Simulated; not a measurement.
# LuPd3: spectral function in the small cell's zone

How much of the parent's band structure survives the superstructure in LuPd3? Spin–orbit coupling is left out of the bands unless a step names it.

Program: an electronic-structure code. Level of theory: DFT, LDA, plane-wave PAW, default files, scalar-relativistic, in the first sound run; inputs show where later runs differ. Results are calculated unless marked as measured.

## Step 1: Starting point

It takes space group Pm-3m (No. 221, cubic). The conventional cell has a = 4.029 Å, b = 4.029 Å, c = 4.029 Å, α = 90.00°, β = 90.00°, γ = 90.00°. Nearest to Lu lie 12 Pd at 2.85 Å. Nearest to Pd lie 8 Pd at 2.85 Å and 4 Lu at 2.85 Å. Farther neighbours are not listed.

## Step 2: Unfolding onto the small cell

The supercell folds the bands of 4 small cells together. Projecting each state on the small cell's wave vectors undoes that and gives the initial-state part of what angle-resolved photoemission maps, without matrix elements.

Contents of input.yaml:

```yaml
crystal:
  lattice:
    - [4.029, 0.0, 0.0]
    - [0.0, 4.029, 0.0]
    - [0.0, 0.0, 4.029]
  atoms:
    - { symbol: Lu, position: [0.0, 0.0, 0.0] }
    - { symbol: Pd, position: [0.5, 0.5, 0.0] }
    - { symbol: Pd, position: [0.5, 0.0, 0.5] }
    - { symbol: Pd, position: [0.0, 0.5, 0.5] }
kpoints:
  mp_grid: { grid: [8, 8, 8] }
  band_path:
    path:
      - [[0.0, 0.0, 0.0], [0.0, 0.5, 0.0], [0.5, 0.5, 0.0], [0.0, 0.0, 0.0], [0.5, 0.5, 0.5], [0.0, 0.5, 0.0]]
      - [[0.5, 0.5, 0.5], [0.5, 0.5, 0.0]]
    npoints: 8
scf:
  occupations: { method: fermi_dirac, width: 0.05 }
  n_extra_bands: 10
hamiltonian:
  xc: lda
  pseudopotentials: { kind: paw }
output:
  forces: true
  stress: true
  dos:
    projected: true
    de: 0.05
    e_range: [-30, 12]
    nscf_kmesh: { grid: [12, 12, 12] }
  fatbands: true
  eigenstates:
    kpoints:
      - [0.0, 0.0, 0.0]
      - [0.0, 0.08333333, 0.0]
      - [0.0, 0.16666667, 0.0]
      - [0.0, 0.25, 0.0]
      - [0.0, 0.33333333, 0.0]
      - [0.0, 0.41666667, 0.0]
      # [... 44 more points ...]
      - [0.16666667, 0.0, 0.0]
      - [0.08333333, 0.0, 0.0]
    e_range: [-9.0, 4.0]
    unfold: { supercell_matrix: [[-1, 1, 1], [1, -1, 1], [1, 1, -1]] }
```

Command:

```console
$ dft run input.yaml --threads 4 --pin off --max-ram 8192MiB --backend cpu --events-out ev --progress --plain --runs-dir out
```

Numbers of over 12 decimals in the logs are rounded to 6 here.

The log of the run:

```text
Lu: projections on atomic orbitals take those of the free atom [Kr 4d10] 4f14 5s2 5p6 5d1 6s2, of charge +0.00 (hamiltonian.pseudopotentials.projection_atoms); the dataset's partial waves leave at most 5.1e-5 of an orbital's norm unspanned inside its sphere
scf.n_extra_bands = 10 over 40 filled bands (N_el = 79.0): the run solves 50 bands
Engine: dft, x86_64-unknown-linux-gnu
Pseudopotentials: kind: paw
Pseudopotential: Lu, paw, valence charge 25, recommended cutoff 420 eV (normal), Lu.paw
Pseudopotential: Pd, paw, valence charge 18, recommended cutoff 420 eV (normal), Pd.paw
Functional definition: SPW92
  exchange = slater_x
  correlation = pw_c
Crystal: 4 atoms, lattice volume = 65.402 Å³
Basis set: ecut = 420 eV, 1309 PW (Γ)
Bands: 50, of which v1, the nominal top of the filled ones, is band 40 counted from 1 (39 counted from 0)
Symmetry: 48 space group operations
Space group: Pm-3m (ITA 221), of the structure as read, at distance tolerance 4.0e-5 Å
k-points: 35 of 512
Non-local potential: Lu, projectors of the file, l = 0: 3, l = 1: 2, l = 2: 2, l = 3: 3
Non-local potential: Pd, projectors of the file, l = 0: 2, l = 1: 2, l = 2: 2, l = 3: 1
PAW form: soft (Blöchl's): semilocal exchange-correlation on the pseudo side does not see the compensation charge
PAW frozen core: Lu, regenerated for the run's functional, and the local potential with it (the file was generated under x = pbe(κ = 0.804, μ = 0.219515), c = pbe(β = 0.066725))
PAW frozen core: Pd, regenerated for the run's functional, and the local potential with it (the file was generated under x = pbe(κ = 0.804, μ = 0.219515), c = pbe(β = 0.066725))
PAW one-centre angular grid: Lu, 590 points (default); XC on 64 Gauss nodes
PAW one-centre angular grid: Pd, 590 points (default); XC on 64 Gauss nodes
Initial density: superposition of atomic densities (neutral atoms: chi_scale 0, normalization atom), corrected by the library's trained network
Initial wavefunctions: pseudopotential atomic-orbital guess
Functional: x = slater, c = lda
SCF iter   1: F=—  HF=-35030.428083 eV  |F-HF|=—  |Δ(HF+E_count)|=         —  Δρ=1.46e-2  dr2=1.71e-1  ethr=1.77e-3  ⟨swp⟩=6.6  Hψ=7573  notcnv=0  defer=16
preconditioner: auto → Kerker (q_TF=auto, 2.816 Å⁻¹)  [metal: Δε(μ)=0.034 eV  Ē_g=11.780 eV  σ=0.050 eV  W_gap=0.17  n_scr=26 (ndim 8)  ℏωp=33.4 eV  f_vac=0.000  D(μ)=2.97/eV (n_scr^D=26)]
SCF iter   2: F=—  HF=-35030.401811 eV  |F-HF|=—  |Δ(HF+E_count)|=   2.63e-2  Δρ=6.19e-3  dr2=3.52e-2  ethr=2.16e-4  ⟨swp⟩=2.9  Hψ=3739  notcnv=0  defer=121
SCF iter   3: F=—  HF=-35030.397005 eV  |F-HF|=—  |Δ(HF+E_count)|=   4.81e-3  Δρ=1.50e-3  dr2=3.16e-3  ethr=4.46e-5  ⟨swp⟩=2.1  Hψ=2297  notcnv=0  defer=121
SCF iter   4: F=—  HF=-35030.396460 eV  |F-HF|=—  |Δ(HF+E_count)|=   5.45e-4  Δρ=1.02e-3  dr2=9.39e-4  ethr=4.01e-6  ⟨swp⟩=2.7  Hψ=3052  notcnv=0  defer=121
SCF iter   5: F=—  HF=-35030.395985 eV  |F-HF|=—  |Δ(HF+E_count)|=   4.74e-4  Δρ=3.45e-4  dr2=1.27e-4  ethr=1.19e-6  ⟨swp⟩=2.3  Hψ=2975  notcnv=0  defer=121
SCF iter   6: F=—  HF=-35030.395951 eV  |F-HF|=—  |Δ(HF+E_count)|=   3.47e-5  Δρ=1.31e-4  dr2=1.41e-5  ethr=1.60e-7  ⟨swp⟩=2.1  Hψ=2780  notcnv=0  defer=121
SCF iter   7: F=—  HF=-35030.395944 eV  |F-HF|=—  |Δ(HF+E_count)|=   6.94e-6  Δρ=4.31e-5  dr2=6.42e-7  ethr=1.79e-8  ⟨swp⟩=2.4  Hψ=3345  notcnv=0  defer=121
SCF iter   8: F=-35030.395944 eV  HF=-35030.395944 eV  |F-HF|=2.27e-8  |Δ(HF+E_count)|=   2.50e-7  Δρ=7.34e-6  dr2=4.64e-8  ethr=1.27e-10  ⟨swp⟩=12.1  Hψ=11196  notcnv=0
SCF 1 converged in 8 iterations: F = -35030.395944 eV  dr2 = 4.64e-8
  greatest PAW one-centre occupation: 0.998 electrons in one spin orbital (limit 2), on the Lu atom at site 0 (counted from 0), in its partial waves of l = 0
NSCF: frozen V_eff on 50 k-points
NSCF: frozen V_eff on 84 k-points
[...]
SCF converged after 8 iterations
Free energy (F): -35030.395944 eV
Harris-Foulkes:  -35030.395944 eV  (|F-HF|=2.27e-8)
Internal energy: -35030.376367 eV  (E = F + TS)
E sigma→0 (E₀):  -35030.386155 eV
Entropy (-TS):   -0.019577 eV (-4.894 meV/atom)
Fermi energy:    19.081354 eV
--- Per-component energies (eV) ---
  E_band       = -289.347975
  E_kinetic    = 1967.824449
  E_local      = -11233.693301  (includes V_loc(G=0)·N_el)
  E_nonlocal   = 1256.115854
  E_hartree    = 4635.871714
  E_xc         = -722.672092
  E_vxc        = -896.130815  (∫ρ·V_xc dr)
  E_paw        = -18006.748642  (= ΣΔE_a)
  E_vpaw       = -655.197505  (= ΣTr[D̂ρ^β])
  E_aug_tail   = 0.000544  (compensation charges beyond the density's cutoff)
  E_ewald      = -12931.435730
  E_core_change = 4.360836  (= ΣΔE_core)
  E_smearing   = -0.019577  (= −TS)
  E_closure    = 0.000000  (closes the sum)
  Σ components = -35030.395944   (vs F -35030.395944, Δ=0.00e0)
--- Forces (eV/Å), atoms counted from 1 ---
  atom   1  Lu     0.00000000     0.00000000     0.00000000
  atom   2  Pd     0.00000000    -0.00000000    -0.00000000
  atom   3  Pd     0.00000000    -0.00000000    -0.00000000
  atom   4  Pd     0.00000000     0.00000000     0.00000000
  max |Σ_I F_I| component: 2.52e-28 eV/Å
--- Stress (GPa, compression-positive) ---
       -6.485093      -0.000000       0.000000
       -0.000000      -6.485093       0.000000
        0.000000       0.000000      -6.485093
  P = ⅓ Tr σ = -6.4851 GPa (-64.851 kbar)
--- Band table (eV; the first three rows and the last of 35) ---
  k-point 0: bands = [... 36 lower, 19.1965, 19.1965, 19.1965, 22.7004, 22.7004, 22.7004, 23.2232, 23.2232, ... 6 higher]
  k-point 1: bands = [... 36 lower, 18.8639, 18.8639, 19.1968, 21.4822, 22.6882, 22.6882, 23.1135, 23.8118, ... 6 higher]
  k-point 2: bands = [... 36 lower, 18.2174, 18.3867, 19.1975, 19.8088, 22.3877, 22.3877, 22.8347, 23.9745, ... 6 higher]
  k-point 34: bands = [... 36 lower, 18.8665, 18.8665, 20.0015, 20.7502, 20.7502, 20.7502, 22.1463, 22.1463, ... 6 higher]
```

It took 2.7 s on 4 threads of AMD EPYC 9R45 (Zen 5), shared host; peak memory 0.49 GiB.

Reading the cycles: dr2 is the Hartree energy of the density residual (eV), the measure of convergence; HF is the Harris–Foulkes estimate of the energy, which meets the free energy F at convergence.

This step gave:

| Quantity | Value |
| --- | --- |
| free energy | -35030.3959 eV |
| energy at zero smearing | -35030.3862 eV |
| smearing term TS | 0.01958 eV |
| Fermi energy | 19.08 eV |
| symmetry operations | 48 |
| pressure | -6.485 GPa |
| zero of energy | Fermi level |
| share of occupied states in no projected shell | 0.0167 of the occupied states in the window |
| DOS at the Fermi level | 2.668 states/eV/cell |

A(k,E), total over k along the path and E. Zero: Fermi level.

Ten even steps from '_' (0.01 eV⁻¹) to '@' (3.75 eV⁻¹), each cell a mean:
```
____....::..______..__..____..________..::..::..______....__
______::..__..______..____..__________________..::::....____
__________..__________....____________________::____________
__________________________________________..::______________
____________________________________________________________
__________________________________________..______________..
________....==--..________________________..::::........::==
--::::::::--..::::....__..____::----..____::__....______::..
::--------..____::--::::::::==--::::====++______....::::..__
..--++==..________::----==**++::....==****----::--......____
@@**::..____________::--::..--##@@%%++--..::::----..::..____
____::::__________..==++++--..________....::--::--++++..____
....::----......--++==----::::..................==++====....
******##@@%%##%%@@%%########************##****%%######@@@@##
......----++**++::..______::__..........--====::______..==**
____....____..______________..________::__________________..
____::______________________::______....____________________
__::__________________________::__..::______________________
--..__________________________..----________________________
____________________________________________________________
____________________________________________________________
____________________________________________________________
```
Columns: k along the path (Å⁻¹) from 0 to 7.00 (not evenly spaced); rows upwards: E (eV) from -8.72 to 3.45.

The electronic bands at the labelled points (eV, zero at the Fermi level; # counts the bands kept):

```
    point    #20    #21    #22    #23    #24   #25   #26   #27
        Γ  -0.35   0.09   0.09   0.09   3.59  3.59  3.59  4.12
  halfway  -0.96  -0.89  -0.72   0.09   0.70  3.28  3.28  3.73
        X  -1.54  -1.48  -1.45  -0.75   0.09  2.61  2.61  3.31
  halfway  -1.50  -1.42  -1.21  -0.73  -0.63  2.34  2.78  3.13
        M  -1.75  -1.75  -1.39  -1.27  -0.86  2.13  2.13  3.49
  halfway  -1.36  -1.13  -0.95  -0.41   0.48  2.22  3.24  3.58
        Γ  -0.35   0.09   0.09   0.09   3.59  3.59  3.59  4.12
  halfway  -1.68  -1.28  -1.28  -0.15   0.55  2.41  2.41  3.46
        R  -0.24  -0.24  -0.24   0.90   1.64  1.64  1.64  3.04
  halfway  -1.57  -1.57  -1.25  -0.44  -0.37  2.57  2.63  2.90
        X  -1.54  -1.48  -1.45  -0.75   0.09  2.61  2.61  3.31
jump to R  -0.24  -0.24  -0.24   0.90   1.64  1.64  1.64  3.04
  halfway  -1.27  -1.27  -0.91  -0.64   0.13  2.02  2.02  3.34
        M  -1.75  -1.75  -1.39  -1.27  -0.86  2.13  2.13  3.49
```

Of the projections kept (Lu s, Lu d, Lu f, Pd d, not projected), the largest for each band there; the rest of the weight can lie on other orbitals:

```
point        #20        #21        #22                 #23                 #24                 #25                 #26        #27
    Γ  Pd d 1.00  Pd d 1.00  Pd d 1.00           Pd d 1.00  not projected 1.00  not projected 1.00  not projected 1.00  Lu d 0.71
    X  Pd d 0.98  Pd d 0.80  Pd d 0.97           Pd d 0.99           Pd d 1.00           Lu d 0.85           Lu d 0.85  Lu d 0.75
    M  Pd d 0.98  Pd d 0.98  Pd d 0.96           Pd d 1.00           Lu d 0.61  not projected 0.83  not projected 0.83  Lu d 0.87
    Γ  Pd d 1.00  Pd d 1.00  Pd d 1.00           Pd d 1.00  not projected 1.00  not projected 1.00  not projected 1.00  Lu d 0.71
    R  Pd d 1.00  Pd d 1.00  Pd d 1.00  not projected 1.00  not projected 1.00  not projected 1.00  not projected 1.00  Lu d 0.59
    X  Pd d 0.98  Pd d 0.80  Pd d 0.97           Pd d 0.99           Pd d 1.00           Lu d 0.85           Lu d 0.85  Lu d 0.75
```

Peaks of A(k,E) at the labelled points: for each region the eleven nearest the zero at most, each over 6 % of that point's highest, and the highest may be left out; weight and spread sum the levels within three half widths or 0.3 eV, so near peaks share levels. Peaks of the spectral function, the first 40 of 49 rows:

```
point  weight on  E (eV)  A (1/eV)  weight near the peak  rms spread of levels (eV)
    Γ      total   -6.86     3.847                 0.978                          0
    Γ      total    -4.4     0.781                 0.145                          0
    Γ      total    -3.9     6.855                  1.75                      0.007
    Γ      total   -2.24     9.543                 2.393                          0
    Γ      total    -0.9      5.55                 1.389                          0
    X      total    -4.8     3.224                 0.969                       0.05
    X      total   -4.42     4.107                 1.284                      0.132
    X      total   -3.92     6.948                  1.75                      0.007
    X      total   -2.24      0.84                 0.202                          0
    X      total    -0.9     0.874                 0.204                          0
    X      total   -0.34     1.474                 0.333                          0
    X      total     0.1     4.019                     1                          0
    U      total   -3.76     3.501                 2.534                      0.188
    U      total    -3.5     3.954                 1.583                       0.12
    U      total   -2.66     0.691                 0.149                          0
    U      total   -1.86     0.713                  0.16                      0.057
    U      total    -1.4     3.375                 0.907                       0.04
    U      total   -0.96     1.633                 0.384                      0.034
    U      total    -0.4     1.718                 0.415                          0
    U      total    0.48     0.253                 0.055                          0
    U      total    2.22     0.373                  0.09                          0
    U      total    3.24     1.087                 0.251                          0
    K      total   -3.76     3.501                 2.534                      0.188
    K      total    -3.5     3.954                 1.583                       0.12
    K      total   -2.66     0.691                 0.149                          0
    K      total   -1.86     0.713                  0.16                      0.057
    K      total    -1.4     3.375                 0.907                       0.04
    K      total   -0.96     1.633                 0.384                      0.034
    K      total    -0.4     1.718                 0.415                          0
    K      total    0.48     0.253                 0.055                          0
    K      total    2.22     0.373                  0.09                          0
    K      total    3.24     1.087                 0.251                          0
    L      total    -4.7     3.499                     1                      0.038
    L      total   -3.92     6.874                  1.75                      0.008
    L      total   -2.82     3.083                  0.75                          0
    L      total   -2.12      3.23                  1.25                      0.118
    L      total   -1.88     2.337                  1.25                      0.118
    L      total   -0.24     3.001                  0.75                          0
    L      total     0.9     1.055                  0.25                          0
    L      total    1.64      2.98                  0.75                          0
```

The DOS has structure finer than the step of the table below, so its rows give means over 2 eV, whole bins alone (the curve runs from -27.4 to 10.1 eV). Peaks (eV: height): total -25.9: 36.2, -3.9: 62.2, -2.0: 16.0; Pd 4d -4.1: 9.58, -2.9: 8.00, -2.0: 14.7, -1.4: 10.7; Lu 4f -3.9: 57.4; Lu 5d -3.8: 0.994, 3.1: 3.87, 4.9: 1.08, 5.2: 1.48; Lu 6s -4.6: 0.582, -0.4: 0.359, 5.2: 0.201, 6.6: 0.355.

* holds the states left over by the projection beside any projected weight of its own, shared among the starred shells. Table of DOS by E, zero at the Fermi level; means over each step; 7 of 9 lines; values in states/eV/cell:

```
E (eV)  total   Pd 4d    Lu 4f    Lu 5d    Lu 6s  Pd 5p*   Lu 6p*
   -26   3.00  0.0261        0  0.00578  0.00249  7.7e-4        0
   -24      0       0        0        0        0       0        0
   -22      0       0        0        0        0       0        0
   -20      0       0        0        0        0       0        0
   -18      0       0        0        0        0       0        0
   -16      0       0        0        0        0       0        0
   -14      0       0        0        0        0       0        0
   -12      0       0        0        0        0       0        0
   -10      0       0        0        0        0       0        0
    -8      0       0        0        0        0       0        0
    -6  0.311  0.0209   6.0e-4   0.0247    0.226  0.0173  0.00618
    -4   12.8    4.93     6.87    0.588    0.238   0.116   0.0497
    -2   8.28    7.39    0.121    0.466   0.0625   0.160   0.0652
     0   2.48    1.80  0.00494    0.326    0.183   0.129   0.0416
     2   1.91   0.316   3.5e-4    0.805   0.0341   0.560    0.186
     4   2.18   0.334   4.7e-4     1.54   0.0339   0.200   0.0647
     6   1.70   0.104   2.9e-4    0.825    0.117   0.484    0.161
     8   1.35  0.0290   2.2e-4    0.178   0.0271   0.833    0.277
```

Simulated valence spectra by photon energy, shown to 13 eV, since a deeper line would dwarf them at some energies; the 100 % can be that line's tail at the edge; this run's widths, added to any smearing of the DOS itself: Gaussian 0.3 eV, Lorentzian 0.2 eV. Table of intensity by binding energy, zero at the Fermi level; values in % of the maximum within 13 eV:

```
binding energy (eV)  21.2 eV  60 eV  1486.7 eV  8047.8 eV
               -1.0     1.55   1.26      0.258      0.499
               -0.5     3.18   2.52      0.456      0.971
                0.0     20.5   15.4       2.32       5.96
                0.5     42.8   33.3       4.89       12.1
                1.0     53.7   44.7       6.52       13.9
                1.5     89.3   73.4       10.9       22.9
                2.0     99.3   82.7       12.3       25.7
                2.5     75.0   63.9       10.3       20.3
                3.0     73.9   63.3       12.8       22.0
                3.5     73.9   66.5       28.1       35.7
                4.0     84.9   99.0       96.2       97.0
                4.5     51.8   42.6       16.9       25.3
                5.0     10.2   7.66       3.12       6.58
                5.5     3.63   2.73       1.27       3.48
                6.0     1.83   1.47      0.710       2.27
                6.5     1.07  0.931      0.450       1.37
                7.0    0.733  0.655      0.302      0.555
                7.5    0.555  0.499      0.222      0.349
                8.0    0.439  0.395      0.172      0.269
                8.5    0.357  0.323      0.138      0.220
                9.0    0.297  0.269      0.113      0.186
                9.5    0.252  0.228     0.0945      0.162
               10.0    0.216  0.197     0.0803      0.144
               10.5    0.188  0.171     0.0692      0.131
               11.0    0.165  0.151     0.0603      0.121
               11.5        -  0.135     0.0532      0.114
               12.0        -  0.121     0.0473      0.109
               12.5        -  0.109     0.0425      0.105
```

Maxima picked by a test of local sharpness, so broad peaks and shoulders can be missing; peaks within 0.45 eV of a curve's cut are left out. Valence peaks, by row:

```
photon energy (eV)  binding energy (eV)  height (% of the maximum within 13 eV)  main shell  its share (%)
              21.2                  4.1                                   87.17       Pd 4d          75.06
              21.2                 2.95                                   74.43       Pd 4d          90.12
              21.2                    2                                     100       Pd 4d          89.67
              21.2                 0.45                                   43.07       Pd 4d          82.27
                60                 25.9                                   60.85       Lu 5p          98.42
                60                    4                                     100       Pd 4d          56.16
                60                 2.95                                   63.68       Pd 4d          95.76
                60                    2                                   83.31       Pd 4d          97.85
              1487                 25.9                                   20.59       Lu 5p          99.31
              1487                 3.95                                     100       Lu 4f          92.14
              1487                    2                                    12.4       Pd 4d          89.07
              8048                 25.9                                   498.3       Lu 5p          99.92
              8048                 3.95                                     100       Lu 4f          81.04
              8048                    2                                   25.84       Pd 4d          84.51
              8048                 0.45                                   12.23       Pd 4d          70.55
```

[end of part 1 of 2]

[Logs are printed without paths, hosts, clocks, repeated set-up lines and the standing remarks that a program may print on its own settings, such as how far it seeks lower states.]

[Hosts, paths, dates, database ids (printed as entryN), source tags and the programs' standing remarks are cut or masked in the printed files.]

[Maps of the electrostatic potential energy from the program leave out the sawtooth potential of an applied field or a dipole correction, so their vacuum need not be flat; work functions include it.]
